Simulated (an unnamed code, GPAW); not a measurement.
# SnS2 (model structure) sheet: optical absorption, part 2 of 2

A sheet has no bulk dielectric constant, so the results for SnS2 (model structure) are given per area. The structure is a model built here, which may or may not match a known phase. The cell is first relaxed with the unnamed code.

GPAW 26.7.0; DFT, revPBE, plane-wave PAW (GPAW data sets), scalar-relativistic, RPA, optical limit.

So far: Starting point; Relaxation.

## Step 3: Ground state

First the ground state: is it a metal or has it a gap?

This step: DFT, revPBE, plane-wave PAW (GPAW data sets), scalar-relativistic, ground state (GPAW 26.7.0).

The cell differs from the one that the last finished run ended in (c 29.711 → 18.810 Å).

Contents of gs.py:

```python
from ase import Atoms
from ase.dft.bandgap import bandgap
from gpaw import GPAW, PW, FermiDirac

atoms = Atoms(['Sn', 'S', 'S'],
              cell=[[3.823703092000, 0.000000000000, 0.000000000000],
                    [0.000000000000, 3.823703092000, 0.000000000000],
                    [0.000000000000, 0.000000000000, 18.809971540000]],
              scaled_positions=[[0.000000000000, 0.500000000000, 0.500000000000],
                                [0.000000000000, 0.000000000000, 0.581659262600],
                                [0.500000000000, 0.500000000000, 0.418340737400]],
              pbc=[True, True, False])
atoms.calc = GPAW(mode=PW(500), xc='revPBE', kpts={'size': (6, 6, 1), 'gamma': True},
                  occupations=FermiDirac(0.05), maxiter=150, txt='gs.txt')
print('energy (eV)', atoms.get_potential_energy())
print('Fermi level (eV)', atoms.calc.get_fermi_level())
print('valence electrons', atoms.calc.get_number_of_electrons())
print('gap (eV)', bandgap(atoms.calc, output=None)[0])
print('direct gap (eV)', bandgap(atoms.calc, direct=True, output=None)[0])
atoms.calc.write('gs.gpw')
```

On the command line:

```sh
$ OMP_NUM_THREADS=1 python gs.py
```

Numbers of over 12 decimals in the logs are rounded to 6 here.

Output:

```text
__  _  _
 | _ |_)|_||  |
 |__||  | ||/\| - 26.7.0

Versions:
  Python: 3.12.14
  ASE:    3.29.0
  Numpy:  2.5.5
  Scipy:  1.18.1
  Libxc:  7.0.0

Input parameters:
  mode=PW(ecut=500.0),
  kpts=MonkhorstPack(size=(6, 6, 1), gamma=True),
  maxiter=150,
  occupations=Occupations(name='fermi-dirac', width=0.05, fixmagmom=False),
  xc=XC(name='revPBE')

Diagonalizing LCAO Hamiltonian
Converting LCAO to pw mode
   .--------.
  /|        |
 * |        |
 | |        |
 | |        |
 | |        |
 | |        |
 | |        |
 | |        |
 | |        |
 | |        |
 | |        |
 SSn        |
 | |        |
 | |  S     |
 | |        |
 | |        |
 | |        |
 | |        |
 | |        |
 | |        |
 | |        |
 | |        |
 | .--------.
 |/        /
 *--------*

Atoms  # Å, Bohr magnetons
|   | symbol |        x |        y |         z |    initial magnetic moments |
| 0 |     Sn | 0.000000 | 1.911852 |  9.404986 | ( 0.0000,  0.0000,  0.0000) |
| 1 |      S | 0.000000 | 0.000000 | 10.940994 | ( 0.0000,  0.0000,  0.0000) |
| 2 |      S | 1.911852 | 1.911852 |  7.868977 | ( 0.0000,  0.0000,  0.0000) |

Unit cell  # Å
| periodic |        x |        y |         z |   lengths |    angles |
|      yes | 3.823703 | 0.000000 |  0.000000 |  3.823703 | 90.000000 |
|      yes | 0.000000 | 3.823703 |  0.000000 |  3.823703 | 90.000000 |
|       no | 0.000000 | 0.000000 | 18.809972 | 18.809972 | 90.000000 |

Number of symmetries: 4
Symmetry operations  # r_c * U_cc + t_c -> r_c
|   | kind |            matrix            |
| 0 |  E   |  1, 0, 0,  0, 1, 0,  0, 0, 1 |
| 1 |  σ   |  1, 0, 0,  0,-1, 0,  0, 0, 1 |
| 2 |  σ   | -1, 0, 0,  0, 1, 0,  0, 0, 1 |
| 3 |  C2  | -1, 0, 0,  0,-1, 0,  0, 0, 1 |

BZ-sampling:
  Number of BZ points: 36
  Number of IBZ points: 16

  Monkhorst-Pack size: [6, 6, 1]
  Monkhorst-Pack shift: [0.083333, 0.083333, 0.0]

K-points  # in reciprocal-cell coordinates
|     |                                coordinates |     weight |
|   0 | (  0.00000000,   0.00000000,   0.00000000) | 0.02777778 |
|   1 | (  0.00000000,   0.16666667,   0.00000000) | 0.05555556 |
|   2 | (  0.00000000,   0.33333333,   0.00000000) | 0.05555556 |
|   3 | (  0.00000000,   0.50000000,   0.00000000) | 0.02777778 |
|   4 | (  0.16666667,   0.00000000,   0.00000000) | 0.05555556 |
|   5 | (  0.16666667,   0.16666667,   0.00000000) | 0.11111111 |
|   6 | (  0.16666667,   0.33333333,   0.00000000) | 0.11111111 |
|   7 | (  0.16666667,   0.50000000,   0.00000000) | 0.05555556 |
|   8 | (  0.33333333,   0.00000000,   0.00000000) | 0.05555556 |
|   9 | (  0.33333333,   0.16666667,   0.00000000) | 0.11111111 |
| ... |                                            |            |
|  15 | (  0.50000000,   0.50000000,   0.00000000) | 0.02777778 |

Plane wave coefficients: 7006
Cutoff: 500.0 eV

Spin-components: 1 (collinear spins)
Bands:           17
Projectors:      16
Spin-degeneracy: 2
Datatype:        complex128

Parallelization:
  kpt:    1
  domain: 1
  band:   1

Density:
  Valence electrons: 26.0
  Components: 1
  Grid points: [20 20 98]
  Charge: 0.0  # |e|

Potential:
  Grid points: [20 20 98]

species:
  Sn:
    name:    Tin
    id:
    Z:       50.0
    valence: 14
    core:    36
    charge:  0.0  # [|e|]
    compensation charges:
      type: gauss
      rc: 0.38  # [Å]
      lmax: 2
    cutoffs:
      filter: 2.23  # [Å]
      core: 2.35  # [Å]
    projectors
    | kind |    occ | energy [eV] | rcut [Å] |
    |   5s |  2.000 |     -10.469 |    1.201 |
    |   5p |  2.000 |      -3.642 |    1.270 |
    |   4d | 10.000 |     -25.826 |    1.185 |
    |    s |        |      16.742 |    1.201 |
    |    p |        |      23.569 |    1.270 |
    |    d |        |       1.385 |    1.185 |

    Using partial waves for Sn as LCAO basis

  S:
    name:    Sulfur
    id:
    Z:       16.0
    valence: 6
    core:    10
    charge:  0.0  # [|e|]
    compensation charges:
      type: gauss
      rc: 0.24  # [Å]
      lmax: 2
    cutoffs:
      filter: 1.77  # [Å]
      core: 1.66  # [Å]
    projectors
    | kind |    occ | energy [eV] | rcut [Å] |
    |   3s |  2.000 |     -17.230 |    0.974 |
    |   3p |  4.000 |      -6.978 |    0.979 |
    |    s |        |       9.981 |    0.974 |
    |    p |        |      20.234 |    0.979 |
    |    d |        |       0.000 |    0.900 |

    Using partial waves for S as LCAO basis

Reference energy: -189737.868092  # eV

eigensolver:
  PPCG
  Converge bands: occupied
  niter=2

density mixing:
  MSR1-Mixer
  Pratt-step length: 0.05
  Maximum mixing coefficient: 0.75
  Old densities: 10
  SVD Regularization: 0.005
  Good broyden scale: 1.0
  Trust region scale: 1.0
  Backstep threshold: 4.0
  History deletion threshold: 6.0
  Fourier metric: weight=20.0, sigma=0.015

occupation numbers:
  Fermi-Dirac:
    width: 0.0500  # eV

poisson solver:
  ecut: 4000.0  # eV

xc functional:
  name: revPBE with 2 nearest neighbor stencil

convergence criteria:
- Maximum [total energy] change in last 3 cyles: 0.0005 eV / valence electron
- Maximum integral of absolute [dens]ity change: 0.0001 electrons / valence electron
- Maximum integral of absolute [eigenst]ate change: 4e-08 eV^2 / valence electron
maximum number of iterations: 150

SCF iterations
|iter     |      energy | eigst |  dens |
|iter:   1||  -13.122103 | +0.12 |       |
|iter:   2||  -12.983698 | -1.36 | -1.07 |
|iter:   3||  -12.483923 | -1.43 | -1.11 |
|iter:   4||  -12.456791 | -2.36 | -1.53 |
|iter:   5||  -12.457849 | -3.27 | -1.92 |
|iter:   6||  -12.458102c| -3.87 | -2.47 |
|iter:   7||  -12.458137c| -4.99 | -3.13 |
|iter:   8||  -12.458144c| -5.82 | -3.70 |
|iter:   9||  -12.458144c| -6.62 | -4.33c|
|iter:  10||  -12.458144c| -7.63c| -5.09c|

Converged in 10 steps
Energy contributions relative to reference atoms: (reference = -189737.868092)

Energy contributions:
  Kinetic:          16.730778
  Coulomb:         -16.865333
  Zero:              0.100084
  External:          0.000000
  Xc:              -12.423673
  Entropy:          -0.000000
  Spinorbit:         0.000000
  ----------------------------
  Free energy:     -12.458144
  Extrapolated:    -12.458144

dipole moment: (-25.023784, -12.288822, 0.000014)  # |e|*Ang

Fermi level: -2.585
Eigenvalues  # (at kpt = [0.000, 0.000, 0.000])
| band index |      eig [eV] | occ [0-2] |
|          0 |       -24.773 |     2.000 |
|        ... |               |           |
|          5 |       -16.397 |     2.000 |
|          6 |       -15.058 |     2.000 |
|          7 |        -8.462 |     2.000 |
|          8 |        -5.681 |     2.000 |
|          9 |        -5.681 |     2.000 |
|         10 |        -4.770 |     2.000 |
|         11 |        -3.585 |     2.000 |
|         12 |        -3.585 |     2.000 |
|         13 |        -1.896 |     0.000 |
|         14 |        -0.812 |     0.000 |
|         15 |         2.639 |     0.000 |
|         16 |         2.639 |     0.000 |

Gap: 1.434 eV
Transition (v -> c):
  (s=0, k=3, n=12, [0.00, 0.50, 0.00]) -> (s=0, k=0, n=13, [0.00, 0.00, 0.00])
Direct/indirect transitions are different
Direct gap: 1.688 eV
Transition at: (s=0, k=0, n=12, [0.00, 0.00, 0.00])
vacuum-level: 2.768  # V

--- standard output ---
energy (eV) -12.458144
Fermi level (eV) -2.585278
valence electrons 26.0
gap (eV) 1.433553
direct gap (eV) 1.688430
```

This step gave:

* energy: -12.46 eV
* Fermi energy: -2.585 eV
* gap on the k-mesh: 1.434 eV
* direct gap on the mesh: 1.688 eV
* electrons: 26

There is a gap, 1.43 eV on this mesh (points off the mesh can give less), so no carriers' term is needed.

## Step 4: Bands for the response

At the fixed density, many empty bands are solved on the mesh of the response, since the spectrum sums over them.

This step: DFT, revPBE, plane-wave PAW (GPAW data sets), scalar-relativistic, bands at fixed density (GPAW 26.7.0).

Contents of nscf.py:

```python
from ase.dft.bandgap import bandgap
from gpaw import GPAW, FermiDirac

calc = GPAW('gs.gpw').fixed_density(kpts={'size': (18, 18, 1), 'gamma': True}, nbands=61, convergence={'bands': 55},
                                    occupations=FermiDirac(0.001), txt='nscf.txt')
print('gap (eV)', bandgap(calc, output=None)[0])
print('direct gap (eV)', bandgap(calc, direct=True, output=None)[0])
print('top band over the Fermi level (eV)', min(calc.get_eigenvalues(kpt=k)[54] for k in range(len(calc.get_ibz_k_points()))) - calc.get_fermi_level())
calc.write('full.gpw', mode='all')
```

On the command line:

```sh
$ OMP_NUM_THREADS=1 python nscf.py
```

Output:

```text
Diagonalizing LCAO Hamiltonian
Converting LCAO to pw mode
convergence criteria:
- Maximum integral of absolute [eigenst]ate change: 4e-08 eV^2 / valence electron
maximum number of iterations: 150

SCF iterations
|iter     |      energy | eigst |  dens |
|iter:   1||             | +3.63 |       |
|iter:   2||             | +2.21 |       |
|iter:   3||             | +1.28 |       |
|iter:   4||             | +0.17 |       |
|iter:   5||             | -0.83 |       |
|iter:   6||             | -1.69 |       |
|iter:   7||             | -2.48 |       |
|iter:   8||             | -3.25 |       |
|iter:   9||             | -3.98 |       |
|iter:  10||             | -4.70 |       |
|iter:  11||             | -5.38 |       |
|iter:  12||             | -6.06 |       |
|iter:  13||             | -6.67 |       |
|iter:  14||             | -7.13 |       |
|iter:  15||             | -7.51c|       |
SCF steps: 15
  __  _  _
 | _ |_)|_||  |
 |__||  | ||/\| - 26.7.0

Versions:
  Python: 3.12.14
  ASE:    3.29.0
  Numpy:  2.5.5
  Scipy:  1.18.1
  Libxc:  7.0.0

Input parameters:
  mode=PW(ecut=500.0),
  convergence={'bands': 55},
  gpts=array([20, 20, 98]),
  kpts=MonkhorstPack(size=(18, 18, 1), gamma=True),
  maxiter=150,
  nbands=61,
  occupations=Occupations(name='fermi-dirac', width=0.001, fixmagmom=False),
  parallel={},
  xc=XC(name='revPBE')

--- standard output ---
gap (eV) 1.433553
direct gap (eV) 1.688430
top band over the Fermi level (eV) 17.237032174259
```

## Step 5: Dielectric function, RPA

Transitions between filled and empty bands, summed over the zone, give the optical response, so mesh, band count and broadening shape it.

The induced potential is part of this response.

This step: DFT, revPBE, plane-wave PAW (GPAW data sets), scalar-relativistic, RPA, optical limit (GPAW 26.7.0).

Contents of df.py:

```python
from gpaw.response.df import DielectricFunction

df = DielectricFunction('full.gpw', frequencies={'type': 'nonlinear', 'domega0': 0.03, 'omega2': 8},
                        ecut=50,
                        eta=0.2,
                        nbands=55,
                        truncation='2D',
                        txt='df.txt')
for direction in ['x', 'z']:
    df.get_polarizability(xc='RPA', direction=direction, filename=f'df_{direction}.csv')
```

On the command line:

```sh
$ OMP_NUM_THREADS=1 python df.py
```

Output:

```text
Using integrator: PointIntegrator
NonLinearFrequencyDescriptor(from 0.000 to 41.107 eV, 439 points)
Nonperiodic BCs:  [False False  True]
Using integrator: PointIntegrator
NonLinearFrequencyDescriptor(from 0.000 to 41.107 eV, 439 points)
Nonperiodic BCs:  [False False  True]

Calculating chi0 body with:
    Ground state adapter containing:
    Number of spins: 1
    Number of kpoints: 324
    Number of irreducible kpoints: 100
    Number of completely occupied states: 13
    Number of partially occupied states: 13

    Linear response parametrization:
    q_c: [0.0, 0.0, 0.0]
    Number of frequency points: 439
    Planewave cutoff: 50.0
    Number of bands: 55
    Number of planewaves: 201
    Broadening (eta): 0.2

Integrating chi0 body.

Symmetries of q_c:
    Direct symmetries (Uq -> q): 4
    Indirect symmetries (TUq -> q): 4
In total 8 allowed symmetries.

100 groups of equivalent kpoints. 69.135802% reduction.

Integral kind: spectral function

Calculating chi0 optical extensions with:
    Ground state adapter containing:
    Number of spins: 1
    Number of kpoints: 324
    Number of irreducible kpoints: 100
    Number of completely occupied states: 13
    Number of partially occupied states: 13

    Linear response parametrization:
    Number of frequency points: 439
    Planewave cutoff: 50.0
    Number of bands: 55
    Number of planewaves: 201
    Broadening (eta): 0.2
Integrating chi0 head and wings.

Symmetries of q_c:
    Direct symmetries (Uq -> q): 4
    Indirect symmetries (TUq -> q): 4
In total 8 allowed symmetries.

100 groups of equivalent kpoints. 69.135802% reduction.

Integral kind: spectral function wings
```

Numbers from this step:

| Property | Result |
| --- | --- |
| static polarisability along x | 2.026 Å |
| strongest absorbance peak | 5.196 eV |
| peak absorbance | 9.320 % |

The absorbance of the free sheet, E ∥ x has structure finer than the step of the table below, so its rows give means over 0.5 eV, whole bins alone (the curve runs from 0 to 17.2 eV). Peaks (eV: height): 4.20: 8.61, 5.17: 9.31, 8.09: 8.14.

Values under the direct gap are tails of Lorentzian lines. Table of absorbance of the free sheet, E ∥ x by photon energy; means over each step:

| photon energy (eV) | absorbance of the free sheet, E ∥ x (%) |
| --- | --- |
| 0.5 | 0.00880 |
| 1.0 | 0.0448 |
| 1.5 | 0.247 |
| 2.0 | 0.830 |
| 2.5 | 0.706 |
| 3.0 | 1.07 |
| 3.5 | 2.51 |
| 4.0 | 7.41 |
| 4.5 | 6.76 |
| 5.0 | 8.84 |
| 5.5 | 8.79 |
| 6.0 | 6.92 |
| 6.5 | 7.16 |
| 7.0 | 7.45 |
| 7.5 | 7.59 |
| 8.0 | 7.91 |
| 8.5 | 7.59 |
| 9.0 | 6.81 |
| 9.5 | 6.76 |
| 10.0 | 5.64 |
| 10.5 | 5.04 |
| 11.0 | 5.68 |
| 11.5 | 5.88 |
| 12.0 | 5.43 |
| 12.5 | 4.35 |
| 13.0 | 3.60 |
| 13.5 | 3.12 |
| 14.0 | 2.81 |
| 14.5 | 2.64 |
| 15.0 | 2.88 |
| 15.5 | 3.26 |
| 16.0 | 2.91 |
| 16.5 | 2.85 |

Values under the direct gap are tails of Lorentzian lines. Table of Im polarisability per area by photon energy; read off at these points:

| photon energy (eV) | E ∥ x (Å) | E ∥ z (Å) |
| --- | --- | --- |
| 0.00 | 0 | 0 |
| 0.50 | 0.0247 | 4.2e-4 |
| 1.00 | 0.0646 | 8.8e-4 |
| 1.50 | 0.215 | 0.00145 |
| 2.00 | 0.727 | 0.00239 |
| 2.50 | 0.434 | 0.00430 |
| 3.00 | 0.566 | 0.0114 |
| 3.50 | 1.03 | 0.0174 |
| 4.00 | 3.39 | 0.0231 |
| 4.16 | 3.55 | 0.0254 |
| 4.50 | 2.23 | 0.0279 |
| 5.00 | 3.11 | 0.0296 |
| 5.17 | 3.13 | 0.0245 |
| 5.50 | 2.68 | 0.0205 |
| 6.00 | 1.87 | 0.0371 |
| 6.50 | 1.90 | 0.0465 |
| 6.66 | 2.03 | 0.0496 |
| 7.00 | 1.78 | 0.0748 |
| 7.50 | 1.75 | 0.0854 |
| 8.00 | 1.73 | 0.0665 |
| 8.50 | 1.53 | 0.0863 |
| 9.00 | 1.26 | 0.102 |
| 9.50 | 1.21 | 0.111 |
| 10.00 | 0.932 | 0.158 |
| 10.50 | 0.775 | 0.159 |
| 11.00 | 0.862 | 0.176 |
| 11.50 | 0.858 | 0.189 |
| 12.00 | 0.756 | 0.258 |
| 12.50 | 0.574 | 0.298 |
| 13.00 | 0.459 | 0.309 |
| 13.50 | 0.374 | 0.347 |
| 14.00 | 0.325 | 0.494 |
| 14.50 | 0.292 | 0.522 |
| 15.00 | 0.306 | 0.559 |
| 15.50 | 0.350 | 0.686 |
| 16.00 | 0.293 | 0.743 |
| 16.50 | 0.281 | 0.781 |
| 17.00 | 0.251 | 0.938 |

The Re polarisability per area by photon energy:

| photon energy (eV) | E ∥ x (Å) | E ∥ z (Å) |
| --- | --- | --- |
| 0.0 | 2.03 | 0.349 |
| 0.5 | 2.05 | 0.350 |
| 1.0 | 2.16 | 0.352 |
| 1.5 | 2.39 | 0.354 |
| 2.0 | 2.22 | 0.359 |
| 2.5 | 2.20 | 0.365 |
| 3.0 | 2.65 | 0.373 |
| 3.5 | 3.33 | 0.375 |
| 4.0 | 2.91 | 0.381 |
| 4.5 | 1.29 | 0.380 |
| 5.0 | 1.15 | 0.382 |
| 5.5 | 0.285 | 0.399 |
| 6.0 | -0.338 | 0.416 |
| 6.5 | 0.304 | 0.426 |
| 7.0 | -0.0921 | 0.444 |
| 7.5 | -0.144 | 0.419 |
| 8.0 | -0.236 | 0.432 |
| 8.5 | -0.542 | 0.464 |
| 9.0 | -0.487 | 0.469 |
| 9.5 | -0.655 | 0.494 |
| 10.0 | -0.674 | 0.500 |
| 10.5 | -0.497 | 0.504 |
| 11.0 | -0.457 | 0.517 |
| 11.5 | -0.546 | 0.549 |
| 12.0 | -0.628 | 0.578 |
| 12.5 | -0.681 | 0.568 |
| 13.0 | -0.580 | 0.561 |
| 13.5 | -0.528 | 0.641 |
| 14.0 | -0.459 | 0.606 |
| 14.5 | -0.387 | 0.568 |
| 15.0 | -0.314 | 0.536 |
| 15.5 | -0.350 | 0.586 |
| 16.0 | -0.340 | 0.436 |
| 16.5 | -0.315 | 0.446 |
| 17.0 | -0.307 | 0.382 |

## Step 6: Outcome

```
static polarisability along x : 2.03 Å
strongest absorbance peak     : 5.20 eV
peak absorbance               : 9.32 %
```

**Reading.** At this level (revPBE, RPA) the SnS2 sheet has a static in-plane polarisability of 2.03 Å and absorbs 0.8 % of green light at normal incidence. In the base run the highest peak of the absorbance is 9.3 % of normally incident light, at 5.20 eV (E ∥ x, up to 17 eV). On the mesh the gap is 1.43 eV and the least direct gap 1.69 eV, so on this mesh the band edges lie at different points. Excitons and phonon-assisted transitions are missing; revPBE gaps are as a rule too small, which pulls the onset down and the polarisability up. Spin-orbit coupling is left out although heavy atoms are present. The sum runs over mesh points, so small or evenly spaced maxima can still be ripples of the mesh. The curves end at 17 eV, about where the summed bands run out. GPAW gives the polarisability directly, with the Coulomb interaction cut off across the sheet.

[Machine, clock and banner lines and Python warnings are left out of the logs.]

[Logs are printed without paths, hosts, clocks, repeated set-up lines and the standing remarks that a program may print on its own settings, such as how far it seeks lower states.]

[Hosts, paths, dates, database ids (printed as entryN), source tags and the programs' standing remarks are cut or masked in the printed files.]
